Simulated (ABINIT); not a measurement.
# Zero-point renormalisation of the gap of BN (scaled on purpose to 1.04 of the tabulated volume) by perturbation theory

Wanted: Fan–Migdal and Debye–Waller terms at the band edges of BN (scaled on purpose to 1.04 of the tabulated volume), and their convergence with the wavevector mesh.

Main program and level: ABINIT 10.8.3; DFT LDA, scalar-relativistic, plane waves, PseudoDojo norm-conserving pseudopotentials.

This is a report of a sequence of runs, with most program output left out.

### 1. Set-up

The structure is cubic, space group F-43m (No. 216). The conventional cell has a = 3.674 Å, b = 3.674 Å, c = 3.674 Å, α = 90.00°, β = 90.00°, γ = 90.00°. Nearest to B lie 4 N at 1.59 Å. Nearest to N lie 4 B at 1.59 Å. Farther neighbours and most contacts between anions are not listed.

Structure file:

```cif
data_structure
_symmetry_space_group_name_H-M 'P 1'
_symmetry_Int_Tables_number 1
_cell_length_a 2.5977
_cell_length_b 2.5977
_cell_length_c 2.5977
_cell_angle_alpha 60.000
_cell_angle_beta 60.000
_cell_angle_gamma 60.000
_cell_volume 12.40
loop_
_atom_site_label
_atom_site_type_symbol
_atom_site_fract_x
_atom_site_fract_y
_atom_site_fract_z
_atom_site_occupancy
B1 B 0.00000 0.00000 0.00000 1
N2 N 0.75000 0.75000 0.75000 1
```

### 2. Ground state

The ground state, with its potential written out for the Sternheimer part of the self-energy.

The input, gs.abi:

```
# ground state
tolvrs 1.0d-16
prtden 1
prtwf 1

# basis, mesh and filling
ecut 42.0
ngkpt 8 8 8
nshiftk 1
shiftk 0.0 0.0 0.0
istwfk *1
occopt 1
nband 4
nstep 100
diemac 9.0
prtebands 0
prtgsr 0

# cell and atoms
acell 3*1.0 Angstrom
rprim 
    -1.836859012 0.0 1.836859012
    0.0 1.836859012 1.836859012
    -1.836859012 1.836859012 0.0
ntypat 2
znucl 5 7
natom 2
typat 1 2
xred 
    0.0 0.0 0.0
    0.75 0.75 0.75
pp_dirpath "./pseudo"
pseudos "B.upf, N.upf"

prtpot 1
```

Started as:

```bash
> OMP_NUM_THREADS=1 mpirun -n 5 abinit gs.abi > gs.log
```

Wall time 4.2 s (5 MPI ranks of Intel Xeon at 2.80GHz (Skylake/Cascade Lake), shared host); peak memory 0.07 GiB.

Numbers from this step:

```
free energy     : -365.2565 eV
volume per atom : 6.198 Å³
pressure        : -26.56 GPa
```

The run ends at a pressure of -26.56 GPa.

### 3. Phonons and first-order potentials

Phonons and first-order potentials on the 4×4×4 mesh, with the field response for the long-range dipole terms.

The input, dfpt.abi:

```
ndtset 9

# common to the responses
getwfk_filepath "gso_WFK"
nqpt 1
kptopt 3
rfphon 1
rfatpol 1 2
rfdir 1 1 1
tolvrs 1.0d-08
prtpot 1
prtwf 0
prepgkk 0

# d/dk
qpt1 0.0 0.0 0.0
kptopt1 2
rfphon1 0
rfelfd1 2
iscf1 -3
tolvrs1 0.0
tolwfr1 1.0d-18
prtwf1 1
prtpot1 0

# zone centre: displacements and field
qpt2 0.0 0.0 0.0
kptopt2 2
rfelfd2 3
getddk2 1

# the other wavevectors
qpt3 0.25 0.0 0.0
qpt4 0.5 0.0 0.0
qpt5 0.25 0.25 0.0
qpt6 0.5 0.25 0.0
qpt7 -0.25 0.25 0.0
qpt8 0.5 0.5 0.0
qpt9 -0.25 0.5 0.25
getwfq_filepath3 "gso_WFK"
getwfq_filepath4 "gso_WFK"
getwfq_filepath5 "gso_WFK"
getwfq_filepath6 "gso_WFK"
getwfq_filepath7 "gso_WFK"
getwfq_filepath8 "gso_WFK"
getwfq_filepath9 "gso_WFK"

# basis, mesh and filling
ecut 42.0
ngkpt 8 8 8
nshiftk 1
shiftk 0.0 0.0 0.0
istwfk *1
occopt 1
nband 4
nstep 100
diemac 9.0
prtebands 0
prtgsr 0

# cell and atoms
acell 3*1.0 Angstrom
rprim 
    -1.836859012 0.0 1.836859012
    0.0 1.836859012 1.836859012
    -1.836859012 1.836859012 0.0
ntypat 2
znucl 5 7
natom 2
typat 1 2
xred 
    0.0 0.0 0.0
    0.75 0.75 0.75
pp_dirpath "./pseudo"
pseudos "B.upf, N.upf"
```

Started as:

```bash
> OMP_NUM_THREADS=1 mpirun -n 5 abinit dfpt.abi > dfpt.log
```

It took 11 min on 5 MPI ranks; peak memory 0.11 GiB; 56 min of CPU time.

ε∞:

```
4.60 0.00 0.00
0.00 4.60 0.00
0.00 0.00 4.60
```

The ε∞ is isotropic, 4.60.

### 4. Bands for the sum, k-mesh 4×4×4

The sum over wavevectors needs wavefunctions at k + q, with a few empty bands.

The input, nscf4_14.abi:

```
# bands on the mesh of the sum
iscf -2
getden_filepath "gso_DEN"
tolwfr 1.0d-16
nbdbuf 4
prtwf 1

# basis, mesh and filling
ecut 42.0
ngkpt 4 4 4
nshiftk 1
shiftk 0.0 0.0 0.0
istwfk *1
occopt 1
nband 18
nstep 100
diemac 9.0
prtebands 0
prtgsr 0

# cell and atoms
acell 3*1.0 Angstrom
rprim 
    -1.836859012 0.0 1.836859012
    0.0 1.836859012 1.836859012
    -1.836859012 1.836859012 0.0
ntypat 2
znucl 5 7
natom 2
typat 1 2
xred 
    0.0 0.0 0.0
    0.75 0.75 0.75
pp_dirpath "./pseudo"
pseudos "B.upf, N.upf"
```

Started as:

```bash
> OMP_NUM_THREADS=1 mpirun -n 5 abinit nscf4_14.abi > nscf4_14.log
```

Elapsed: 3.8 s, on 5 MPI ranks; peak memory 0.07 GiB.

This step gave:

```yaml
gap_on_the_mesh_of_this_run: 4.352 eV
```

### 5. Self-energy, k-mesh 4×4×4, fine mesh 4×4×4

The Fan–Migdal and Debye–Waller terms at the band edges. High empty bands enter by the Sternheimer equation, and the divergence of polar coupling at the zone centre is integrated analytically.

The input, eph_q4.abi:

```
# electron-phonon self-energy
optdriver 7
eph_task 4
getddb_filepath "merged_DDB"
getdvdb_filepath "merged_DVDB"
getwfk_filepath "nscf4_14o_WFK"
getpot_filepath "gso_POT"
ddb_ngqpt 4 4 4
eph_ngqpt_fine 4 4 4
eph_stern 1
eph_intmeth 1
zcut 0.01 eV
tmesh 0.0 100.0 9
gw_qprange 0
symsigma 1
eph_frohl_ntheta 12
nfreqsp 241
freqspmax 2.4 eV
prtphdos 0
mixprec 1
boxcutmin 1.1
tolwfr 1.0d-14

# basis, mesh and filling
ecut 42.0
ngkpt 4 4 4
nshiftk 1
shiftk 0.0 0.0 0.0
istwfk *1
occopt 1
nband 14
nstep 100
diemac 9.0
prtebands 0
prtgsr 0

# cell and atoms
acell 3*1.0 Angstrom
rprim 
    -1.836859012 0.0 1.836859012
    0.0 1.836859012 1.836859012
    -1.836859012 1.836859012 0.0
ntypat 2
znucl 5 7
natom 2
typat 1 2
xred 
    0.0 0.0 0.0
    0.75 0.75 0.75
pp_dirpath "./pseudo"
pseudos "B.upf, N.upf"
```

The input, mrgddb.in:

```
merged_DDB
merged
8
dfpto_DS2_DDB
dfpto_DS3_DDB
dfpto_DS4_DDB
dfpto_DS5_DDB
dfpto_DS6_DDB
dfpto_DS7_DDB
dfpto_DS8_DDB
dfpto_DS9_DDB
```

The input, mrgdv.in:

```
merged_DVDB
merged
28
dfpto_DS2_POT1
dfpto_DS2_POT4
dfpto_DS3_POT1
dfpto_DS3_POT2
dfpto_DS3_POT4
dfpto_DS3_POT5
dfpto_DS4_POT1
dfpto_DS4_POT2
dfpto_DS4_POT4
dfpto_DS4_POT5
dfpto_DS5_POT1
dfpto_DS5_POT4
dfpto_DS6_POT1
dfpto_DS6_POT2
dfpto_DS6_POT3
dfpto_DS6_POT4
dfpto_DS6_POT5
dfpto_DS6_POT6
dfpto_DS7_POT1
dfpto_DS7_POT3
dfpto_DS7_POT4
dfpto_DS7_POT6
dfpto_DS8_POT1
dfpto_DS8_POT4
dfpto_DS9_POT1
dfpto_DS9_POT2
dfpto_DS9_POT4
dfpto_DS9_POT5
```

Started as:

```bash
> OMP_NUM_THREADS=1 mpirun -n 5 abinit eph_q4.abi > eph_q4.log
```

Run time: 4.5 s. Hardware: 5 MPI ranks; peak memory 0.08 GiB; 21 s of CPU time.

Bands 1 to 4 are filled; E_QP and Z are left blank where the level sits near a pole and the linearised equation fails. Self energy, by row:

```tsv
T (K)	k1	k2	k3	band	E_KS (eV)	E_QP (eV)	E_QP - E_KS (eV)	Re Sigma(E_KS) (eV)	Im Sigma(E_KS) (eV)	Z	Fan-Migdal (eV)	Debye-Waller (eV)
0	0	0	0	2	7.388	7.56	0.172	0.264	-0.001	0.653	-2.132	2.395
0	0	0	0	3	7.388	7.56	0.172	0.264	-0.001	0.653	-2.132	2.395
0	0	0	0	4	7.388	7.56	0.172	0.264	-0.001	0.653	-2.132	2.395
0	0	0	0	5	15.9	15.7	-0.202	-0.333	-0.003	0.608	-1.867	1.534
0	0	0	0	6	15.9	15.7	-0.202	-0.333	-0.003	0.608	-1.867	1.534
0	0	0	0	7	15.9	15.7	-0.202	-0.333	-0.003	0.608	-1.867	1.534
300	0	0	0	2	7.388	7.561	0.173	0.267	-0.001	0.648	-2.416	2.683
300	0	0	0	3	7.388	7.561	0.173	0.267	-0.001	0.648	-2.416	2.683
300	0	0	0	4	7.388	7.561	0.173	0.267	-0.001	0.648	-2.416	2.683
300	0	0	0	5	15.9	15.7	-0.206	-0.346	-0.004	0.597	-2.043	1.697
300	0	0	0	6	15.9	15.7	-0.206	-0.346	-0.004	0.597	-2.043	1.697
300	0	0	0	7	15.9	15.7	-0.206	-0.346	-0.004	0.597	-2.043	1.697
600	0	0	0	2	7.388	7.564	0.176	0.291	-0.001	0.605	-3.463	3.755
600	0	0	0	3	7.388	7.564	0.176	0.291	-0.001	0.605	-3.463	3.755
600	0	0	0	4	7.388	7.564	0.176	0.291	-0.001	0.605	-3.463	3.755
600	0	0	0	5	15.9	15.68	-0.219	-0.409	-0.005	0.536	-2.737	2.328
600	0	0	0	6	15.9	15.68	-0.219	-0.409	-0.005	0.536	-2.737	2.328
600	0	0	0	7	15.9	15.68	-0.219	-0.409	-0.005	0.536	-2.737	2.328
0	0.5	0.5	0	3	2.689	2.842	0.153	0.253	-0.006	0.604	-1.39	1.643
0	0.5	0.5	0	4	2.689	2.842	0.153	0.253	-0.006	0.604	-1.39	1.643
0	0.5	0.5	0	5	11.74	11.52	-0.22	-0.365	-0.007	0.604	-0.729	0.364
300	0.5	0.5	0	3	2.689	2.844	0.154	0.265	-0.007	0.582	-1.571	1.836
300	0.5	0.5	0	4	2.689	2.844	0.154	0.265	-0.007	0.582	-1.571	1.836
300	0.5	0.5	0	5	11.74	11.52	-0.222	-0.369	-0.007	0.601	-0.772	0.403
600	0.5	0.5	0	3	2.689	-	-	0.321	-0.01	-	-2.24	2.561
600	0.5	0.5	0	4	2.689	-	-	0.321	-0.01	-	-2.24	2.561
600	0.5	0.5	0	5	11.74	11.51	-0.227	-0.402	-0.008	0.566	-0.955	0.553
```

Non-adiabatic Allen-Heine-Cardona theory, fixed cell. The shift of the fundamental gap, on the mass shell by temperature:

```tsv
temperature (K)	shift of the fundamental gap, on the mass shell (meV)
0	-629
100	-629
200	-630
300	-636
400	-649
500	-669
600	-693
700	-720
800	-750
```

### 6. Self-energy, k-mesh 8×8×8, fine mesh 8×8×8

A denser mesh for the sum, with the potentials interpolated from the coarse one.

eph_q8.abi, as its differences from eph_q4.abi of step 5:

```diff
@@ -5,6 +5,6 @@
 getdvdb_filepath "merged_DVDB"
-getwfk_filepath "nscf4_14o_WFK"
+getwfk_filepath "nscf8_14o_WFK"
 getpot_filepath "gso_POT"
 ddb_ngqpt 4 4 4
-eph_ngqpt_fine 4 4 4
+eph_ngqpt_fine 8 8 8
 eph_stern 1
@@ -25,3 +25,3 @@
 ecut 42.0
-ngkpt 4 4 4
+ngkpt 8 8 8
 nshiftk 1
```

Started as:

```bash
> OMP_NUM_THREADS=1 mpirun -n 5 abinit eph_q8.abi > eph_q8.log
```

Elapsed: 7.8 s, on 5 MPI ranks; peak memory 0.09 GiB.

Bands 1 to 4 are filled; E_QP and Z are left blank where the level sits near a pole and the linearised equation fails. Self energy, by row:

```tsv
T (K)	k1	k2	k3	band	E_KS (eV)	E_QP (eV)	E_QP - E_KS (eV)	Re Sigma(E_KS) (eV)	Im Sigma(E_KS) (eV)	Z	Fan-Migdal (eV)	Debye-Waller (eV)
0	0	0	0	2	7.388	7.568	0.18	0.214	-0.001	0.839	-2.252	2.466
0	0	0	0	3	7.388	7.568	0.18	0.214	-0.001	0.839	-2.252	2.466
0	0	0	0	4	7.388	7.568	0.18	0.214	-0.001	0.839	-2.252	2.466
0	0	0	0	5	15.9	-	-	-0.181	-0.013	-	-1.754	1.573
0	0	0	0	6	15.9	-	-	-0.181	-0.013	-	-1.754	1.573
0	0	0	0	7	15.9	-	-	-0.181	-0.013	-	-1.754	1.573
300	0	0	0	2	7.388	7.57	0.182	0.219	-0.001	0.833	-2.632	2.851
300	0	0	0	3	7.388	7.57	0.182	0.219	-0.001	0.833	-2.632	2.851
300	0	0	0	4	7.388	7.57	0.182	0.219	-0.001	0.833	-2.632	2.851
300	0	0	0	5	15.9	-	-	-0.196	-0.014	-	-1.985	1.789
300	0	0	0	6	15.9	-	-	-0.196	-0.014	-	-1.985	1.789
300	0	0	0	7	15.9	-	-	-0.196	-0.014	-	-1.985	1.789
600	0	0	0	2	7.388	7.586	0.198	0.25	-0.002	0.793	-3.825	4.075
600	0	0	0	3	7.388	7.586	0.198	0.25	-0.002	0.793	-3.825	4.075
600	0	0	0	4	7.388	7.586	0.198	0.25	-0.002	0.793	-3.825	4.075
600	0	0	0	5	15.9	-	-	-0.268	-0.021	-	-2.773	2.505
600	0	0	0	6	15.9	-	-	-0.268	-0.021	-	-2.773	2.505
600	0	0	0	7	15.9	-	-	-0.268	-0.021	-	-2.773	2.505
0	0.5	0.5	0	3	2.689	-	-	0.042	-0.371	-	-1.649	1.691
0	0.5	0.5	0	4	2.689	-	-	0.042	-0.371	-	-1.649	1.691
0	0.5	0.5	0	5	11.74	11.53	-0.21	-0.239	-0.001	0.88	-0.613	0.373
300	0.5	0.5	0	3	2.689	-	-	0.041	-0.379	-	-1.907	1.949
300	0.5	0.5	0	4	2.689	-	-	0.041	-0.379	-	-1.907	1.949
300	0.5	0.5	0	5	11.74	11.53	-0.215	-0.245	-0.001	0.876	-0.67	0.425
600	0.5	0.5	0	3	2.689	-	-	0.026	-0.423	-	-2.749	2.775
600	0.5	0.5	0	4	2.689	-	-	0.026	-0.423	-	-2.749	2.775
600	0.5	0.5	0	5	11.74	11.5	-0.242	-0.283	-0.002	0.855	-0.878	0.595
```

Non-adiabatic Allen-Heine-Cardona theory, fixed cell. Shift of the fundamental gap, on the mass shell against temperature:

```tsv
temperature (K)	shift of the fundamental gap, on the mass shell (meV)
0	-453
100	-453
200	-456
300	-464
400	-481
500	-505
600	-533
700	-567
800	-603
```

On the mass shell the zero-point shift moves by +176 meV from the mesh before.

### 7. Self-energy, k-mesh 16×16×16, fine mesh 16×16×16

eph_q16.abi, as its differences from eph_q8.abi of step 6:

```diff
@@ -5,6 +5,6 @@
 getdvdb_filepath "merged_DVDB"
-getwfk_filepath "nscf8_14o_WFK"
+getwfk_filepath "nscf16_14o_WFK"
 getpot_filepath "gso_POT"
 ddb_ngqpt 4 4 4
-eph_ngqpt_fine 8 8 8
+eph_ngqpt_fine 16 16 16
 eph_stern 1
@@ -25,3 +25,3 @@
 ecut 42.0
-ngkpt 8 8 8
+ngkpt 16 16 16
 nshiftk 1
```

Started as:

```bash
> OMP_NUM_THREADS=1 mpirun -n 5 abinit eph_q16.abi > eph_q16.log
```

Run time: 19 s. Hardware: 5 MPI ranks; peak memory 0.12 GiB; 95 s of CPU time.

Bands 1 to 4 are filled; E_QP and Z are left blank where the level sits near a pole and the linearised equation fails. Self energy, by row:

```tsv
T (K)	k1	k2	k3	band	E_KS (eV)	E_QP (eV)	E_QP - E_KS (eV)	Re Sigma(E_KS) (eV)	Im Sigma(E_KS) (eV)	Z	Fan-Migdal (eV)	Debye-Waller (eV)
0	0	0	0	2	7.388	7.551	0.163	0.201	-0.002	0.81	-2.284	2.486
0	0	0	0	3	7.388	7.551	0.163	0.201	-0.002	0.81	-2.284	2.486
0	0	0	0	4	7.388	7.551	0.163	0.201	-0.002	0.81	-2.284	2.486
0	0	0	0	5	15.9	-	-	-0.246	-0.274	-	-1.829	1.583
0	0	0	0	6	15.9	-	-	-0.246	-0.274	-	-1.829	1.583
0	0	0	0	7	15.9	-	-	-0.246	-0.274	-	-1.829	1.583
300	0	0	0	2	7.388	7.55	0.163	0.205	-0.003	0.792	-2.733	2.938
300	0	0	0	3	7.388	7.55	0.163	0.205	-0.003	0.792	-2.733	2.938
300	0	0	0	4	7.388	7.55	0.163	0.205	-0.003	0.792	-2.733	2.938
300	0	0	0	5	15.9	-	-	-0.26	-0.294	-	-2.097	1.837
300	0	0	0	6	15.9	-	-	-0.26	-0.294	-	-2.097	1.837
300	0	0	0	7	15.9	-	-	-0.26	-0.294	-	-2.097	1.837
600	0	0	0	2	7.388	7.542	0.154	0.231	-0.006	0.665	-4.016	4.248
600	0	0	0	3	7.388	7.542	0.154	0.231	-0.006	0.665	-4.016	4.248
600	0	0	0	4	7.388	7.542	0.154	0.231	-0.006	0.665	-4.016	4.248
600	0	0	0	5	15.9	-	-	-0.34	-0.395	-	-2.939	2.599
600	0	0	0	6	15.9	-	-	-0.34	-0.395	-	-2.939	2.599
600	0	0	0	7	15.9	-	-	-0.34	-0.395	-	-2.939	2.599
0	0.5	0.5	0	3	2.689	-	-	0.089	-0.135	-	-1.614	1.703
0	0.5	0.5	0	4	2.689	-	-	0.089	-0.135	-	-1.614	1.703
0	0.5	0.5	0	5	11.74	11.55	-0.19	-0.212	-0.001	0.897	-0.588	0.376
300	0.5	0.5	0	3	2.689	-	-	0.092	-0.144	-	-1.915	2.007
300	0.5	0.5	0	4	2.689	-	-	0.092	-0.144	-	-1.915	2.007
300	0.5	0.5	0	5	11.74	11.54	-0.195	-0.219	-0.001	0.89	-0.655	0.436
600	0.5	0.5	0	3	2.689	-	-	0.091	-0.177	-	-2.799	2.89
600	0.5	0.5	0	4	2.689	-	-	0.091	-0.177	-	-2.799	2.89
600	0.5	0.5	0	5	11.74	11.52	-0.219	-0.263	-0.002	0.832	-0.88	0.617
```

Non-adiabatic Allen-Heine-Cardona theory, fixed cell. Shift of the fundamental gap, on the mass shell against temperature:

```tsv
temperature (K)	shift of the fundamental gap, on the mass shell (meV)
0	-413
100	-413
200	-416
300	-424
400	-441
500	-464
600	-494
700	-528
800	-565
```

On the mass shell the zero-point shift moves by +40 meV from the mesh before.

### 8. Bands for the sum, k-mesh 24×24×24

The geometry of step 4 again, with the k-mesh changed.

nscf24_14.abi, as its differences from nscf4_14.abi of step 4:

```diff
@@ -9,3 +9,3 @@
 ecut 42.0
-ngkpt 4 4 4
+ngkpt 24 24 24
 nshiftk 1
```

The mesh is denser.

Started as:

```bash
> OMP_NUM_THREADS=1 mpirun -n 5 abinit nscf24_14.abi > nscf24_14.log
```

Wall time 48 s (5 MPI ranks); peak memory 0.09 GiB; 3.9 min of CPU time.

### 9. Self-energy, k-mesh 24×24×24, fine mesh 24×24×24

eph_q24.abi, as its differences from eph_q16.abi of step 7:

```diff
@@ -5,6 +5,6 @@
 getdvdb_filepath "merged_DVDB"
-getwfk_filepath "nscf16_14o_WFK"
+getwfk_filepath "nscf24_14o_WFK"
 getpot_filepath "gso_POT"
 ddb_ngqpt 4 4 4
-eph_ngqpt_fine 16 16 16
+eph_ngqpt_fine 24 24 24
 eph_stern 1
@@ -25,3 +25,3 @@
 ecut 42.0
-ngkpt 16 16 16
+ngkpt 24 24 24
 nshiftk 1
```

Started as:

```bash
> OMP_NUM_THREADS=1 mpirun -n 5 abinit eph_q24.abi > eph_q24.log
```

Run time: 54 s. Hardware: 5 MPI ranks; peak memory 0.19 GiB; 4.4 min of CPU time.

Bands 1 to 4 are filled; E_QP and Z are left blank where the level sits near a pole and the linearised equation fails. Self energy, by row:

```tsv
T (K)	k1	k2	k3	band	E_KS (eV)	E_QP (eV)	E_QP - E_KS (eV)	Re Sigma(E_KS) (eV)	Im Sigma(E_KS) (eV)	Z	Fan-Migdal (eV)	Debye-Waller (eV)
0	0	0	0	2	7.388	7.543	0.155	0.2	-0.003	0.778	-2.29	2.489
0	0	0	0	3	7.388	7.543	0.155	0.2	-0.003	0.778	-2.29	2.489
0	0	0	0	4	7.388	7.543	0.155	0.2	-0.003	0.778	-2.29	2.489
0	0	0	0	5	15.9	-	-	-0.307	-0.271	-	-1.893	1.585
0	0	0	0	6	15.9	-	-	-0.307	-0.271	-	-1.893	1.585
0	0	0	0	7	15.9	-	-	-0.307	-0.271	-	-1.893	1.585
300	0	0	0	2	7.388	7.547	0.159	0.205	-0.004	0.776	-2.763	2.968
300	0	0	0	3	7.388	7.547	0.159	0.205	-0.004	0.776	-2.763	2.968
300	0	0	0	4	7.388	7.547	0.159	0.205	-0.004	0.776	-2.763	2.968
300	0	0	0	5	15.9	-	-	-0.321	-0.29	-	-2.174	1.853
300	0	0	0	6	15.9	-	-	-0.321	-0.29	-	-2.174	1.853
300	0	0	0	7	15.9	-	-	-0.321	-0.29	-	-2.174	1.853
600	0	0	0	2	7.388	7.604	0.217	0.24	-0.017	0.902	-4.066	4.306
600	0	0	0	3	7.388	7.604	0.217	0.24	-0.017	0.902	-4.066	4.306
600	0	0	0	4	7.388	7.604	0.217	0.24	-0.017	0.902	-4.066	4.306
600	0	0	0	5	15.9	-	-	-0.391	-0.374	-	-3.022	2.631
600	0	0	0	6	15.9	-	-	-0.391	-0.374	-	-3.022	2.631
600	0	0	0	7	15.9	-	-	-0.391	-0.374	-	-3.022	2.631
0	0.5	0.5	0	3	2.689	-	-	0.09	-0.215	-	-1.616	1.706
0	0.5	0.5	0	4	2.689	-	-	0.09	-0.215	-	-1.616	1.706
0	0.5	0.5	0	5	11.74	11.56	-0.182	-0.209	-0.001	0.871	-0.585	0.376
300	0.5	0.5	0	3	2.689	-	-	0.092	-0.225	-	-1.934	2.026
300	0.5	0.5	0	4	2.689	-	-	0.092	-0.225	-	-1.934	2.026
300	0.5	0.5	0	5	11.74	11.55	-0.193	-0.215	-0.002	0.898	-0.655	0.44
600	0.5	0.5	0	3	2.689	-	-	0.091	-0.273	-	-2.838	2.929
600	0.5	0.5	0	4	2.689	-	-	0.091	-0.273	-	-2.838	2.929
600	0.5	0.5	0	5	11.74	-	-	-0.252	-0.019	-	-0.876	0.625
```

Non-adiabatic Allen-Heine-Cardona theory, fixed cell. Shift of the fundamental gap, on the mass shell against temperature:

```tsv
temperature (K)	shift of the fundamental gap, on the mass shell (meV)
0	-409
100	-409
200	-411
300	-420
400	-437
500	-462
600	-492
700	-526
800	-563
```

On the mass shell the zero-point shift moves by +4 meV from the mesh before.

[end of part 1 of 2]

[Launcher and loader lines and one remark on files are left out of these logs.]

[Logs are printed without paths, hosts, clocks, repeated set-up lines and the standing remarks that a program may print on its own settings, such as how far it seeks lower states.]

[Hosts, paths, dates, database ids (printed as entryN), source tags and the programs' standing remarks are cut or masked in the printed files.]
